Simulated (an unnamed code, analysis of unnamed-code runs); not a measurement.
# The vacancy V_Cl (F centre) in NaCl (Fm-3m) at charge 0, part 2 of 2

Wanted: the geometry of V_Cl (F centre) at charge 0 in NaCl (Fm-3m), and the states that it brings. We take a cell of 128 host atoms with 1 Cl taken out.

unnamed code; plane-wave PAW DFT, PBEsol; relaxation and single points of a defect supercell.

So far: Set-up; Geometry, PBEsol.

## Step 3: Levels and charges at this geometry

Level of this step: plane-wave PAW DFT, PBEsol; single point of a neutral defect supercell on the structure relaxed with PBEsol (unnamed code).

This run also reports how far each state near the gap is spread, and the spin density at the nuclei.

File q0_M1.point/input.yaml:

```yaml
crystal:
  checkpoint: "../q0_M1.relax_smeared.run"
  host: checkpoint
basis:
  ecutwfc: 420
  xc_grid: 2
hamiltonian:
  xc: pbesol
kpoints:
  mp_grid: { grid: [1, 1, 1] }
magnetization:
  spin_polarized: true
  initial_magnetization: 1
  spin_locking: { lock_magnetization: hard }
scf:
  occupations: { method: fermi_dirac, width: 0.01 }
  max_iter: 100
output:
  forces: true
  eigenvalues: true
  charged_corrections:
    epsilon: 2.57
    static_epsilon: 6.01
    defect_position: [0.375, 0.625, 0.375]
  eigenstates: { localisation: true }
  populations: true
  efg: {}
  band_densities: [{ bands: [v1, v1] }, { bands: [c1, c1] }]
  write_density: true
  write_potential: true
  volumetric_format: npy
checkpoint:
  read: "../q0_M1.relax_smeared.run"
  write: "../q0_M1.point.run"
  compress: false
  write_wavefunctions: false
  write_every: 100000
```

Run with:

```sh
dft run input.yaml --threads 4 --pin off --max-ram 18841MiB --backend cpu --events-out ev --progress --plain --runs-dir out
```

Numbers of over 12 decimals in the logs are rounded to 6 here.

The log of the run:

```text
[...]
crystal.checkpoint: the structure is that of <dir>, a `relax` run, at its step 4: its result, under pbesol at a charge of 0 e; 127 atoms read, 0 with a starting moment; crystal.structure_sha256 for this input is
[...]
Crystal: 127 atoms, lattice volume = 2809.856 Å³
Basis set: ecut = 420 eV, 55009 PW (Γ), exchange–correlation on 216×216×216 points (8 copies of the dense FFT grid, shifted against one another)
Bands: 636, of which v1, the nominal top of the filled ones, is band 509 counted from 1 (508 counted from 0)
Symmetry: 1 space group operations
[...]
k-points: 1
[...]
Starting moments: Σ|m| = 1 μB on 127 of 127 sites; this step starts from the density that it was given
[...]
SCF iter   1: F=—  HF=-161513.092964 eV  |F-HF|=—  |Δ(HF+E_count)|=         —  Δρ=2.02e-7 (↑2.02e-7 ↓2.01e-7)  dr2=8.45e-9  dr2_m=8.68e-12  M=1.000 μB ∫|m|=1.022 μB  β_m=0.30  ethr=2.63e-12  ⟨swp⟩=5.0  Hψ=3108  notcnv=0
[...]
SCF iter   2: F=-161513.092964 eV  HF=-161513.092964 eV  |F-HF|=4.07e-9  |Δ(HF+E_count)|=   2.62e-9  Δρ=1.63e-7 (↑1.63e-7 ↓1.62e-7)  dr2=5.65e-9  dr2_m=4.98e-12  M=1.000 μB ∫|m|=1.022 μB  ethr=1.00e-12  ⟨swp⟩=5.0  Hψ=4710  notcnv=0
SCF 1 converged in 2 iterations: F = -161513.092964 eV  dr2 = 5.65e-9
[...]
SCF converged after 2 iterations
Magnetization: 1.0000 μB (509.0000 up, 508.0000 down)
Absolute magnetization: 1.0231 μB (∫|ρ↑−ρ↓|, with the PAW one-centre terms)
[...]
Per-site moments (μB) at R_I (Å): [(0.000162303, 1.153835), (0.000137296, 1.154029), (0.000649993, 1.154009), [... 124 left out ...]
Free energy (F): -161513.092964 eV
[...]
Internal energy: -161513.092964 eV  (E = F + TS)
E sigma→0 (E₀):  -161513.092964 eV
Fermi energy:    5.562274 (↑ 5.778170, ↓ 3.532941) eV
[...]
--- Forces (eV/Å), atoms counted from 1 ---
  atom   1  Na    -0.00033601     0.00158263    -0.00013002
  atom   2  Cl     0.00140939    -0.00095879     0.00124165
  [... 41 atoms left out ...]
  atom  44  Cl     0.00038783     0.00001714    -0.00096334
  [... 1 atom left out ...]
  atom  46  Cl     0.00038918     0.00119749     0.00109457
  [... 5 atoms left out ...]
  atom  52  Na    -0.00263537     0.00103383     0.00342805
  [... 5 atoms left out ...]
  atom  58  Na     0.00007027     0.00159894    -0.00128086
  [... 1 atom left out ...]
  atom  60  Na    -0.00006948    -0.00084084    -0.00121958
  [... 20 atoms left out ...]
  atom  81  Cl    -0.00201853     0.00026827     0.00166219
  atom  82  Na     0.00222837     0.00051934    -0.00003334
  atom  83  Cl     0.00097895     0.00192921     0.00185649
  atom  84  Na    -0.00103964    -0.00114717     0.00047399
  [... 5 atoms left out ...]
  atom  90  Na    -0.00043311    -0.00005460    -0.00371272
  [... 37 atoms left out ...]
  max |Σ_I F_I| component: 5.01e-5 eV/Å
--- PAW observables at the nuclei: V_zz in 10²¹ V/m², potentials from the cell's mean, atoms counted from 1 ---
  [... 86 lines on atoms farther from the defect left out ...]
  atom  44  Cl V_zz =    +0.397387   η = 0.1801   by run symmetry: allowed
            electrostatic potential = -1772.518100 V   contact ρ = 24015.909573 e/Å³   contact ρ_s (e/Å³): all electrons +0.306830, valence +0.305053
  [... 2 lines on atoms farther from the defect left out ...]
  atom  46  Cl V_zz =    +0.395654   η = 0.1804   by run symmetry: allowed
[...]
atom  52  Na V_zz =    +0.333299   η = 0.0094   by run symmetry: allowed
[...]
atom  58  Na V_zz =    +0.335244   η = 0.0078   by run symmetry: allowed
[...]
atom  60  Na V_zz =    +0.335764   η = 0.0026   by run symmetry: allowed
[...]
atom  81  Cl V_zz =    +0.389659   η = 0.2107   by run symmetry: allowed
[...]
atom  82  Na V_zz =    +0.336352   η = 0.0178   by run symmetry: allowed
[...]
atom  83  Cl V_zz =    +0.393181   η = 0.1989   by run symmetry: allowed
[...]
atom  84  Na V_zz =    +0.337560   η = 0.0067   by run symmetry: allowed
[...]
atom  90  Na V_zz =    +0.337258   η = 0.0041   by run symmetry: allowed
[...]
--- Band table (eV) ---
[...]
--- Löwdin populations: 127 sites ---
  site symbol       q [e]    m [muB]
     0     Na      8.3084     0.0003
     1     Cl      7.6518     0.0003
  [... 41 atoms left out ...]
    43     Cl      7.6539     0.0094
  [... 1 atom left out ...]
    45     Cl      7.6539     0.0094
  [... 5 atoms left out ...]
    51     Na      8.3788     0.1040
  [... 5 atoms left out ...]
    57     Na      8.3789     0.1042
  [... 1 atom left out ...]
    59     Na      8.3791     0.1044
  [... 20 atoms left out ...]
    80     Cl      7.6540     0.0094
    81     Na      8.3787     0.1039
    82     Cl      7.6539     0.0094
    83     Na      8.3788     0.1041
  [... 5 atoms left out ...]
    89     Na      8.3785     0.1035
  [... 37 atoms left out ...]
  spilling = 0.002667 (of n_electrons = 1017.000000)
--- Band densities, each state counted as filled ---
  window                                       electrons  max residual (eV)  cut levels
  bands: [v1, v1]                    1.000000 + 1.000000             5.9e-5           0
  bands: [c1, c1]                    1.000000 + 1.000000             7.1e-5           0
```

Elapsed: 1.9 min, on 4 threads of Arm Neoverse V1, shared host; peak memory 7.6 GiB; 7.5 min of CPU time.

From eigenstates.tsv, first k-point; energies on the run's zero. The participation number counts the atoms that a state is spread over, of 127; bands count from 0.

| spin | band | energy (eV) | occupation | participation | largest share on | share |
| --- | --- | --- | --- | --- | --- | --- |
| down | 502 | 1.004 | 1.00 | 38.3 | Cl93 | 0.06 |
| down | 503 | 1.005 | 1.00 | 41.1 | Cl40 | 0.05 |
| down | 504 | 1.005 | 1.00 | 39.3 | Cl119 | 0.07 |
| down | 505 | 1.140 | 1.00 | 66.9 | Cl103 | 0.02 |
| down | 506 | 1.140 | 1.00 | 66.6 | Cl103 | 0.02 |
| down | 507 | 1.140 | 1.00 | 66.8 | Cl103 | 0.02 |
| down | 508 | 5.915 | 0.00 | 38.8 | Na60 | 0.06 |
| down | 509 | 6.639 | 0.00 | 35.8 | Na60 | 0.06 |
| down | 510 | 7.548 | 0.00 | 66.1 | Na58 | 0.04 |
| down | 511 | 7.548 | 0.00 | 66.8 | Na52 | 0.04 |
| down | 512 | 7.548 | 0.00 | 63.4 | Na60 | 0.05 |
| up | 503 | 1.004 | 1.00 | 36.4 | Cl40 | 0.07 |
| up | 504 | 1.004 | 1.00 | 36.7 | Cl119 | 0.07 |
| up | 505 | 1.139 | 1.00 | 66.5 | Cl103 | 0.02 |
| up | 506 | 1.139 | 1.00 | 66.3 | Cl103 | 0.02 |
| up | 507 | 1.139 | 1.00 | 66.4 | Cl103 | 0.02 |
| up | 508 | 5.209 | 1.00 | 11.2 | Na60 | 0.12 |
| up | 509 | 6.347 | 0.00 | 116.9 | Na60 | 0.02 |
| up | 510 | 7.441 | 0.00 | 43.8 | Na58 | 0.06 |
| up | 511 | 7.442 | 0.00 | 42.6 | Na52 | 0.06 |
| up | 512 | 7.442 | 0.00 | 36.8 | Na60 | 0.09 |
| up | 513 | 7.647 | 0.00 | 63.1 | Cl10 | 0.04 |

Under PBEsol at the zone centre alone, the highest filled state is spin up, spread over 11 of 127 atoms, and the lowest empty one, 0.71 eV above it, is spin down, spread over 39 of 127 atoms.

Valence electrons by atom (Löwdin), nearest atoms first, with the excess over far atoms of the same element, which can also hold differences between inequivalent host sites (the log counts sites from 0):

| atom | distance from the centre (Å) | electrons | excess |
| --- | --- | --- | --- |
| Na82 | 2.81 | 8.379 | 0.070 |
| Na84 | 2.81 | 8.379 | 0.070 |
| Na60 | 2.81 | 8.379 | 0.070 |
| Na58 | 2.82 | 8.379 | 0.070 |
| Na52 | 2.82 | 8.379 | 0.070 |
| Na90 | 2.82 | 8.378 | 0.069 |
| Cl81 | 3.95 | 7.654 | 0.002 |
| Cl44 | 3.95 | 7.654 | 0.002 |

The atoms' spheres hold 0.20 of the 1 μB, none over 0.02 μB.

Isotropic hyperfine couplings from the contact spin densities (Fermi contact term with core polarisation, no dipolar part), the largest:

| atom | isotope | distance from the centre (Å) | contact spin density (e/Å³) | A (MHz) |
| --- | --- | --- | --- | --- |
| Na60 | 23Na | 2.81 | 0.383 | 67.2 |
| Na58 | 23Na | 2.82 | 0.382 | 66.9 |
| Na52 | 23Na | 2.82 | 0.381 | 66.8 |
| Na84 | 23Na | 2.81 | 0.381 | 66.8 |
| Na82 | 23Na | 2.81 | 0.380 | 66.7 |
| Na90 | 23Na | 2.82 | 0.378 | 66.4 |
| Cl28 | 35Cl | 3.96 | 0.307 | 20.0 |
| Cl20 | 35Cl | 3.96 | 0.307 | 20.0 |
| Cl22 | 35Cl | 3.96 | 0.307 | 19.9 |
| Cl46 | 35Cl | 3.96 | 0.307 | 19.9 |

Spin density in the ac plane at fractional y = 0.625, through the centre, with atoms of Cl within 0.45 Å of it.

Ten even steps from '0' (-0.02 × 1e-2 e/Å³) to '9' (3.12 × 1e-2 e/Å³), each cell a mean:
```
00000000000000000000000000000000000000000000
00000000000000000000000000000000000000000000
00000000000000000000000000000000000000000000
00000000000000000000000000000000000000000000
00000000000000000000000000000000000000000000
00000000000000000000000000000000000000000000
00000000000000000000000000000000000000000000
00000000000000000000000000000000000000000000
00000000000000000000000000000000000000000000
00000011000000001100000000000000000000000000
00000000000111000000000000000000000000000000
00000000011233322100000000000000000000000000
00000000012455665432100000000000000000000000
00000000013467888764310000000000000000000000
00000010002357899987531001100000000000000000
00000001000235789998753100010000000000000000
00000000000013467787653210000000000000000000
00000000000001123455543210000000000000000000
00000000000000000122221100000000000000000000
00000000000000000000000000000000000000000000
00000000000000000100000001100000000000000000
00000000000000000000000000000000000000000000
00000000000000000000000000000000000000000000
00000000000000000000000000000000000000000000
```
Columns run along a (15.8 Å), rows up along c (15.8 Å). Atoms in or near the plane, at fractional coordinates: Cl at (0.12, 0.12), Cl at (0.13, 0.37), Cl at (0.13, 0.62), Cl at (0.12, 0.88), Cl at (0.37, 0.13), Cl at (0.37, 0.62), Cl at (0.37, 0.87), Cl at (0.62, 0.13), Cl at (0.62, 0.38), Cl at (0.62, 0.63), Cl at (0.62, 0.88), Cl at (0.87, 0.13), Cl at (0.87, 0.38), Cl at (0.87, 0.63) and more.

Electrostatic potential energy in the ac plane at fractional y = 0.625, through the centre, with atoms of Cl within 0.45 Å of it. With pseudopotentials it is smooth inside the atoms' cores, unlike the true potential.

Ten even steps from '0' (-47 eV) to '9' (7 eV), each cell a mean:
```
99999999999999999999999999999999999999999999
99975689999999756899999997568999999975689999
99950015999999500159999995001599999950015999
99985102799999851027999998510279999985102799
99999977899999999778999999997789999999977899
99999999999999999999999999999999999999999999
99999999999999999999999999999999999999999999
99975689999999756899999997568999999975689999
99950015999999500159999995001599999950015999
99985102799999851027999998510279999985102799
99999977899999999778999999997789999999977899
99999999999999999999999999999999999999999999
99999999999999999999999999999999999999999999
99975689999999999999999997568999999975689999
99950015999999999999999995001599999950015999
99985102799999999999999998510279999985102799
99999977899999999999999999997789999999977899
99999999999999999999999999999999999999999999
99999999999999999999999999999999999999999999
99975689999999756899999997568999999975689999
99950015999999500159999995001599999950015999
99985102799999851027999998510279999985102799
99999977899999999878999999998789999999977899
99999999999999999999999999999999999999999999
```
Columns run along a (15.8 Å; values clipped at the 3rd and 97th percentile), rows up along c (15.8 Å). Atoms in or near the plane, at fractional coordinates: Cl at (0.12, 0.12), Cl at (0.13, 0.37), Cl at (0.13, 0.62), Cl at (0.12, 0.88), Cl at (0.37, 0.13), Cl at (0.37, 0.62), Cl at (0.37, 0.87), Cl at (0.62, 0.13), Cl at (0.62, 0.38), Cl at (0.62, 0.63), Cl at (0.62, 0.88), Cl at (0.87, 0.13), Cl at (0.87, 0.38), Cl at (0.87, 0.63) and more.

Valence density in the ac plane at fractional y = 0.625, through the centre, with atoms of Cl within 0.45 Å of it. It is the smooth field of the valence electrons, not physical close to the nuclei.

Values in e/Å³, 13 rows by 16 columns, each cell a mean:
```
0.1 0.5 0.2 0.0 0.1 0.5 0.2 0.0 0.1 0.5 0.2 0.0 0.1 0.5 0.2 0.0
0.1 1.2 1.2 0.2 0.1 1.2 1.2 0.2 0.1 1.2 1.2 0.2 0.1 1.2 1.2 0.2
0.0 0.2 0.6 0.2 0.0 0.2 0.6 0.2 0.0 0.2 0.6 0.2 0.0 0.2 0.6 0.2
0.1 0.2 0.1 0.0 0.1 0.2 0.1 0.0 0.1 0.2 0.1 0.0 0.1 0.2 0.1 0.0
0.2 1.2 0.9 0.1 0.2 1.2 0.9 0.1 0.2 1.2 0.9 0.1 0.2 1.2 0.9 0.1
0.0 0.4 1.0 0.3 0.0 0.4 1.0 0.3 0.0 0.4 1.0 0.3 0.0 0.4 1.0 0.3
0.1 0.1 0.1 0.0 0.0 0.0 0.0 0.0 0.1 0.1 0.1 0.0 0.1 0.1 0.1 0.0
0.2 1.1 0.7 0.1 0.0 0.0 0.0 0.0 0.2 1.1 0.7 0.1 0.2 1.1 0.7 0.1
0.1 0.7 1.2 0.3 0.0 0.0 0.0 0.0 0.1 0.7 1.2 0.3 0.1 0.7 1.2 0.3
0.0 0.1 0.1 0.1 0.0 0.0 0.0 0.0 0.0 0.1 0.1 0.1 0.0 0.1 0.1 0.1
0.2 0.8 0.5 0.0 0.2 0.9 0.5 0.0 0.2 0.9 0.5 0.0 0.2 0.8 0.5 0.0
0.1 0.9 1.3 0.3 0.1 0.9 1.3 0.3 0.1 0.9 1.3 0.3 0.1 0.9 1.3 0.3
0.0 0.1 0.3 0.1 0.0 0.1 0.3 0.1 0.0 0.1 0.3 0.1 0.0 0.1 0.3 0.1
```
Columns run along a (15.8 Å), rows up along c (15.8 Å). Atoms in or near the plane, at fractional coordinates: Cl at (0.12, 0.12), Cl at (0.13, 0.37), Cl at (0.13, 0.62), Cl at (0.12, 0.88), Cl at (0.37, 0.13), Cl at (0.37, 0.62), Cl at (0.37, 0.87), Cl at (0.62, 0.13), Cl at (0.62, 0.38), Cl at (0.62, 0.63), Cl at (0.62, 0.88), Cl at (0.87, 0.13), Cl at (0.87, 0.38), Cl at (0.87, 0.63) and more.

From the caveats of place-levels on the PBEsol run of this state at the zone centre alone, each cut to its opening words:

- charge 0 (1 μB): its only k-point is the zone centre, where a defect's energies can be off by tenths of an eV or more
- charge 0 (1 μB): flagged: stability check not made

## Step 4: Results

* charge: 0
* total moment: 1.00 μB, locked in the input
* energy gained in the first finished relaxation of this state as set up: 0.40 eV, from the randomly displaced start
* largest displacement from the ideal sites: 0.02 Å
* atoms nearest to the centre: Na 2.81, Na 2.81, Na 2.81, Na 2.82, Na 2.82, Na 2.82 Å
* highest filled state at the first k-point: spin up, spread over 11 of 127 atoms
* lowest empty state at the first k-point: 0.71 eV above it, spin down, spread over 39 of 127 atoms
* largest contact hyperfine coupling: 67 MHz (23Na, Na60)

In words: At charge 0 the cell relaxes by 0.40 eV from its start (a figure that depends in part on that start) in its first finished relaxation; after the last one (PBEsol) atoms stand up to 0.02 Å from the ideal sites; at the first k-point the highest filled state is spread over 11 of 127 atoms and the lowest empty one lies 0.71 eV above it. place-levels (PBEsol) holds charge 0 at 1 μB. The energy fell by 0.399 eV from the randomly displaced start; against the sites as typed, Na90 ends farthest off, by 0.02 Å. What this leaves open: PBEsol makes the gap too small and tends to spread out bound carriers.

[Logs are printed without paths, hosts, clocks, repeated set-up lines and the standing remarks that a program may print on its own settings, such as how far it seeks lower states.]

[Hosts, paths, dates, database ids (printed as entryN), source tags and the programs' standing remarks are cut or masked in the printed files.]

[A defect's name tells the site on which it was built; relaxed atoms can leave that site.]

[For some hosts the program warned that the k-mesh of the response run may be too coarse for force constants and the static dielectric constant; such warnings are not shown here.]
